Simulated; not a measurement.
The system is CoSn (P6/mmm), space group P6/mmm.

```
Co Sn
1.0
     5.29613    0.00000    0.00000
    -2.64807    4.58659    0.00000
     0.00000    0.00000    4.23126
Co Sn
3 3
Direct
  0.00000 0.50000 0.00000
  0.50000 0.50000 0.00000
  0.50000 0.00000 0.00000
  0.66667 0.33333 0.50000
  0.33333 0.66667 0.50000
  0.00000 0.00000 0.00000
```

Method: DFT PBE, scalar-relativistic, plane waves, PAW; PAW set soft_1. Settings: cutoff 420 eV, 6×6×6 k-mesh, Methfessel-Paxton occupations, smearing width 0.2 eV, 8×8×8 scattering mesh, 3×3×2 q-mesh, PAW set soft 1. This run has no spin polarisation, although Co can carry a moment.

Give the Eliashberg function α²F against phonon energy at this level of theory.

λ = 2∫α²F(ω)/ω dω weights soft modes most: the lower half of the spectrum holds 41 % of the area but 56 % of λ. The coupling constant from the curve is λ = 0.16; modes below 16.6 meV give half. Distinct peaks of the Eliashberg function α²F (α²F) stand at 11.9, 14.1, 16.9, 21.8 and 23.2 meV; the one at 11.9 meV is strongest.

The Eliashberg function α²F has structure finer than the step of the table below, so its rows give means over 1 meV, whole bins alone (the curve runs from 0.137 to 35.0 meV). Peaks (meV: height): α²F 11.9: 0.157, 14.1: 0.120, 16.9: 0.114, 18.3: 0.0923, 21.8: 0.104, 23.2: 0.107, 25.7: 0.0983; Co 11.9: 0.0591, 14.1: 0.0472, 21.6: 0.068, 23.2: 0.0661, 25.7: 0.0846, 28.4: 0.0545, 31.2: 0.0465; Sn 11.9: 0.0975, 13.9: 0.0733, 16.9: 0.0788, 18.3: 0.0594, 19.1: 0.0666, 21.8: 0.0379, 23.2: 0.0408.

Table of Eliashberg function α²F by phonon energy; means over each step:

```csv
phonon energy (meV),α²F,Co,Sn
2,8.3e-6,0,0
3,1.7e-4,4.8e-5,9.9e-5
4,5.2e-4,1.7e-4,3.4e-4
5,0.00118,3.7e-4,7.9e-4
6,0.00241,7.6e-4,0.00165
7,0.00463,0.00140,0.00325
8,0.00837,0.00280,0.00561
9,0.0225,0.00930,0.0133
10,0.0336,0.0131,0.0205
11,0.0466,0.0236,0.0231
12,0.0934,0.0375,0.0559
13,0.0744,0.0333,0.0411
14,0.102,0.0386,0.0630
15,0.0477,0.0151,0.0326
16,0.0576,0.0185,0.0392
17,0.0832,0.0259,0.0572
18,0.0651,0.0222,0.0429
19,0.0628,0.0123,0.0504
20,0.0446,0.0108,0.0338
21,0.0641,0.0358,0.0282
22,0.0901,0.0587,0.0313
23,0.0763,0.0487,0.0276
24,0.0162,0.0100,0.00623
25,0.0406,0.0323,0.00827
26,0.0812,0.0694,0.0117
27,0.0524,0.0453,0.00717
28,0.0472,0.0410,0.00620
29,0.0282,0.0234,0.00482
30,0.0240,0.0173,0.00671
31,0.0428,0.0375,0.00534
32,0.0240,0.0208,0.00320
33,0.0208,0.0166,0.00421
34,0.00880,0.00674,0.00206
```

Run time: 17 min on 8 threads of Intel Xeon Platinum 8175M at 2.50GHz (Skylake/Cascade Lake), shared host (DFPT phonons and electron-phonon coupling, PBE, CoSn, 6 atoms, k-mesh 6×6×6, cutoff 420 eV, q-mesh 3×3×2, dense mesh 8×8×8).

[Logs are printed without paths, hosts, clocks, repeated set-up lines and the standing remarks that a program may print on its own settings, such as how far it seeks lower states.]

[Hosts, paths, dates, database ids (printed as entryN), source tags and the programs' standing remarks are cut or masked in the printed files.]
